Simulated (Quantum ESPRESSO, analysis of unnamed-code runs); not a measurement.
Entries from a set of simulations; values are calculated unless marked as measured.

### Vibrations at H_i in BP (F-43m) from displaced atoms (Quantum ESPRESSO)

The cell holds 55 atoms: 27 B, 27 P and 1 H. Its edges and angles: a = 9.645 Å, b = 9.645 Å, c = 9.645 Å, α = 60.0°, β = 60.0°, γ = 60.0°. It derives from BP. Nearest the centre at fractional (0.189, 0.523, 0.523): H55 at 0.52 Å, P10 at 0.94 Å, B17 at 2.08 Å, B33 at 2.09 Å, B29 at 2.09 Å, P46 at 2.24 Å, P8 at 2.25 Å, P4 at 2.25 Å. The cell carries charge +1.

| Property | Result |
| --- | --- |
| method | Quantum ESPRESSO plane-wave DFT, PBE, GBRV 1.5 PBE potentials; relaxation of all atoms of a defect supercell at fixed charge in a uniform background (and 2 further levels or steps) |
| program | Quantum ESPRESSO 7.5 and analysis of the unnamed code runs 0.2.0 |
| settings of one run | cutoff 612.256 eV, 116 bands, valence P: 5.0, H: 1.0, B: 3.0 e, potential kinds P: us, H: us, B: us |
| cost | 31 runs, 21 min in all on 4 MPI ranks of Arm Neoverse V2, shared host (the runs of this entry) |
| notes | The cell carries charge +1 in a uniform background. Limits: harmonic modes at zero temperature, one cell at the zone centre, and PBE’s own bond lengths, which move frequencies by a few per cent; hydrogen in a bridge or a short hydrogen bond is strongly anharmonic, and modes on the outer displaced atoms depend on the cut. |
| atoms displaced | 5 |
| highest modes | 1966, 1140 (2 modes), 472, 465 (2 modes) cm⁻¹ |
| highest mode lies on | H55, share 0.98 |

The highest mode lies at 1966 cm⁻¹, with a share of 0.98 on H55. In the relaxed cell the nearest neighbours of H55 are P10 at 1.46 Å, P4 at 2.01 Å and P8 at 2.01 Å.

[Hosts, paths, dates, database ids (printed as entryN), source tags and the programs' standing remarks are cut or masked in the printed files.]
